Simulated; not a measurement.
**MoSeS (model structure): second-harmonic generation and kin**

Aim: the second-order susceptibility of MoSeS (model structure), which has no centre of inversion. The structure is a model built here, which may or may not match a known phase.

Program: an electronic-structure code. Level of theory: DFT, PBE, plane-wave PAW, default files, scalar-relativistic, independent-particle optical response without local fields. Results are calculated unless marked as measured.

Report form: the programs' logs are mostly left out.

### Step 1. The starting structure

The cell holds 3 atoms: 1 Mo, 1 Se and 1 S. Cell: a = 3.287 Å, b = 3.287 Å, c = 30.293 Å, α = 90.0°, β = 90.0°, γ = 120.0°. The S of the upper face replaced by Se in a single layer of MoS2. Vacuum lies along c. The height across the vacuum is the one that the program set for its solve, not the one typed.

### Step 2. Relaxation

Spectra hang on bond lengths, so the cell is first brought to its minimum.

This step: DFT, PBE, plane-wave PAW, default files, scalar-relativistic, relaxation.

Contents of input.yaml:

```yaml
crystal:
  lattice:
    - [3.28653159, 0.0, 0.0]
    - [-1.6432658, 2.84621985, 0.0]
    - [0.0, 0.0, 19.130296]
  atoms:
    - { symbol: Mo, position: [0.0, 0.0, 0.5] }
    - { symbol: Se, position: [0.66666667, 0.33333333, 0.5848495] }
    - { symbol: S, position: [0.66666667, 0.33333333, 0.4151505] }
  periodic: [true, true, false]
kpoints:
  mp_grid: { grid: [9, 9, 1] }
scf:
  occupations: { method: fermi_dirac, width: 0.05 }
hamiltonian:
  xc: pbe
  pseudopotentials: { kind: paw }
output:
  forces: true
  stress: true
relax:
  f_tol: 0.02
  max_steps: 50
  cell: {}
```

The run is started by

```console
$ dft run input.yaml --threads 4 --pin off --max-ram 8192MiB --backend cpu --events-out ev --progress --plain --runs-dir out
```

It took 18 s on 4 threads of Intel Xeon Platinum 8259CL at 2.50GHz (Skylake/Cascade Lake), shared host; peak memory 0.64 GiB.

With the open boundary the program solves in a cell lengthened to 30.3 Å along the normal; volumes below are of that cell.

The steps of the relaxation:

| step | energy less that of the first step (eV) | largest force component (eV/Å) | volume (Å³) |
| --- | --- | --- | --- |
| 1 | 0.0000 | 2.2899 | 283.36 |
| 2 | -0.0887 | 1.2235 | 277.65 |
| 3 | -0.1159 | 0.1174 | 277.28 |
| 4 | -0.1165 | 0.0340 | 277.27 |
| 5 | -0.1166 | 0.0008 | 277.31 |
| 6* | -0.1164 | 0.0008 | 277.31 |

Relaxation steps marked * repeat the geometry before them on a plane-wave basis chosen anew for their cell, so energy and pressure can jump there.

The run keeps the 6 symmetry operations that it works with, so distortions that break them were not tested.

| cell as run | before | after | change |
| --- | --- | --- | --- |
| a (Å) | 3.287 | 3.251 | -1.1 % |
| b (Å) | 3.287 | 3.251 | -1.1 % |

The atoms that moved most (Å, along periodic axes as changes of fractional coordinates times the final cell, across vacuum about the mean position):

| atom | dx | dy | dz | length |
| --- | --- | --- | --- | --- |
| Mo1 | 0.000 | 0.000 | -0.059 | 0.059 |
| S3 | 0.000 | 0.000 | 0.036 | 0.036 |
| Se2 | 0.000 | 0.000 | 0.022 | 0.022 |

Final coordinates:

```
Mo Se S
1.0
     3.25120    0.00000    0.00000
    -1.62560    2.81562    0.00000
     0.00000    0.00000   30.29278
Mo Se S
1 1 1
Cartesian
  0.0000 0.0000 9.5065
  1.6256 0.9385 11.2105
  1.6256 0.9385 7.9784
```

The relaxation ends with a largest force component of 7.6e-4 eV/Å.

### Step 3. Ground state and bands

First the ground state: is it a metal or has it a gap?

This step: DFT, PBE, plane-wave PAW, default files, scalar-relativistic, ground state.

Contents of input.yaml:

```yaml
crystal:
  lattice:
    - [3.2512030372, 2.9e-09, 0.0]
    - [-1.6256015211, 2.8156244216, 0.0]
    - [0.0, 0.0, 30.2927842018]
  atoms:
    - { symbol: Mo, position: [0.0, 0.0, 0.313820832] }
    - { symbol: Se, position: [0.6666666667, 0.3333333333, 0.370071588] }
    - { symbol: S, position: [0.6666666667, 0.3333333333, 0.2633775242] }
  periodic: [true, true, false]
kpoints:
  mp_grid: { grid: [9, 9, 1] }
  band_path:
    path:
      - [0.0, 0.0, 0.0]
      - [0.5, 0.0, 0.0]
      - [0.33333333, 0.33333333, 0.0]
      - [0.0, 0.0, 0.0]
    npoints: 20
scf:
  occupations: { method: fermi_dirac, width: 0.05 }
  n_extra_bands: 7
hamiltonian:
  xc: pbe
  pseudopotentials: { kind: paw }
output:
  forces: true
  stress: true
  populations: true
  write_bands: true
  write_density: true
  write_potential: true
  elf: true
  volumetric_format: npy
```

Elapsed: 10 s, on 4 threads; peak memory 0.73 GiB.

Read-outs, printed or worked out from the files:

- free energy: -11329.4943 eV
- Fermi energy: -4.852 eV
- gap by band count: 1.555 eV
- electrons: 36
- symmetry operations: 6
- gap on the path: 1.555 eV
- least direct gap on the path: 1.567 eV

There is a gap, 1.55 eV on the path.

### Step 4. Spectrum

With the density converged, the vertical transitions are summed over the zone.

This step: DFT, PBE, plane-wave PAW, default files, scalar-relativistic, independent-particle optical response without local fields.

input.yaml, the sections that differ from step 3:

```yaml
kpoints:
  mp_grid: { grid: [9, 9, 1] }
scf:
  occupations: { method: fixed }
output:
  optics:
    e_range: [0, 12]
    de: 0.05
    sigma: 0.15
    nscf_kmesh: { grid: [18, 18, 1] }
    bands: { spectra_wanted_up_to: 12 }
# crystal, hamiltonian: as in step 3
```

It took 47 s on 4 threads; peak memory 1.4 GiB; 3 min of CPU time.

Numbers from this step:

* static polarisability along x: 7.977 Å
* onset (0.5 % absorbance, or the direct gap if higher): 1.567 eV
* strongest absorbance peak: 2.922 eV
* peak absorbance: 23.52 %
* least direct gap on the mesh: 1.567 eV
* bands summed: 53
* spectra valid up to: 16.06 eV
* program's estimate of the k-sum error in Im epsilon: 0.05 %
* electrons in the f-sum: 20.29

The absorbance of the free sheet, E ∥ x or y by photon energy; read off at these points:

| photon energy (eV) | absorbance of the free sheet, E ∥ x or y (%) |
| --- | --- |
| 1.000 | 0 |
| 1.250 | 0.00558 |
| 1.500 | 1.21 |
| 1.750 | 4.56 |
| 2.000 | 5.19 |
| 2.250 | 10.1 |
| 2.500 | 18.1 |
| 2.750 | 18.1 |
| 2.900 | 23.4 |
| 3.000 | 21.9 |
| 3.250 | 14.2 |
| 3.500 | 17.9 |
| 3.550 | 18.1 |
| 3.750 | 16.1 |
| 4.000 | 17.7 |
| 4.250 | 16.2 |
| 4.500 | 13.0 |
| 4.750 | 15.8 |
| 4.850 | 16.8 |
| 5.000 | 15.5 |
| 5.250 | 12.0 |
| 5.500 | 14.7 |
| 5.750 | 14.9 |
| 5.850 | 15.2 |
| 6.000 | 15.1 |
| 6.250 | 11.8 |
| 6.500 | 10.5 |
| 6.750 | 7.65 |
| 7.000 | 7.86 |
| 7.250 | 8.09 |
| 7.500 | 6.40 |
| 7.750 | 3.73 |
| 8.000 | 4.94 |
| 8.250 | 6.30 |
| 8.500 | 7.72 |
| 8.750 | 8.14 |
| 9.000 | 8.42 |
| 9.250 | 9.51 |
| 9.500 | 10.4 |
| 9.750 | 12.7 |
| 10.000 | 16.2 |
| 10.100 | 16.5 |
| 10.250 | 16.3 |
| 10.500 | 15.2 |
| 10.750 | 14.8 |
| 11.000 | 14.1 |
| 11.250 | 13.9 |
| 11.500 | 12.2 |
| 11.750 | 11.3 |
| 12.000 | 10.4 |

The most distinct maxima of the absorbance of the free sheet, E ∥ x or y lie at 2.90, 3.55, 4.85, 5.85 and 10.10 eV, the highest at 2.9 eV. 

### Step 5. Second-order susceptibility

The static χ(2) follows from first-order wave functions by the 2n+1 theorem, local fields included.

This step: DFT, PBE, plane-wave PAW, default files, scalar-relativistic, static second-order response by perturbation theory.

Edit input.yaml of step 4 so:

```diff
@@ -17,8 +17,3 @@
   pseudopotentials: { kind: paw }
-output:
-  optics:
-    e_range: [0, 12]
-    de: 0.05
-    sigma: 0.15
-    nscf_kmesh: { grid: [18, 18, 1] }
-    bands: { spectra_wanted_up_to: 12 }
+dielectric:
+  raman: true
```

Run time: 11 min. Hardware: 4 threads; peak memory 2.9 GiB.

Read-outs, printed or worked out from the files:

- largest chi(2) component at low energy: 16.11 nm pm/V

Static second-order susceptibility; symmetry ties some of these components together, cell value times cell height. Chi2, by row:

| component | χ(2) (nm·pm/V) |
| --- | --- |
| xxy | 16.11 |
| xxz | -2.35 |
| yyy | -16.11 |
| yyz | -2.35 |
| zzz | -0.1 |

### Step 6. Results

| Quantity | Value |
| --- | --- |
| gap on the path | 1.55 eV |
| least direct gap on the path | 1.57 eV |
| static polarisability along x | 7.98 Å |
| onset (0.5 % absorbance, or the direct gap if higher) | 1.57 eV |
| strongest absorbance peak | 2.92 eV |
| peak absorbance | 23.5 % |
| largest chi(2) component at low energy (second-order susceptibility) | 16.1 nm pm/V |

The largest component at low energy is 16.1 nm pm/V. In the base spectrum excitons and phonon-assisted transitions are missing, and so are local fields; PBE gaps are as a rule too small, which pulls the onset down and the polarisability up. In the base run ε includes the program's bounded estimate of what the bands above those summed add. In the base run the cell is 30.3 Å high, and the in-plane polarisability is (ε − 1) times that height over 4π; a run in another cell uses its own height.

[Logs are printed without paths, hosts, clocks, repeated set-up lines and the standing remarks that a program may print on its own settings, such as how far it seeks lower states.]

[Hosts, paths, dates, database ids (printed as entryN), source tags and the programs' standing remarks are cut or masked in the printed files.]
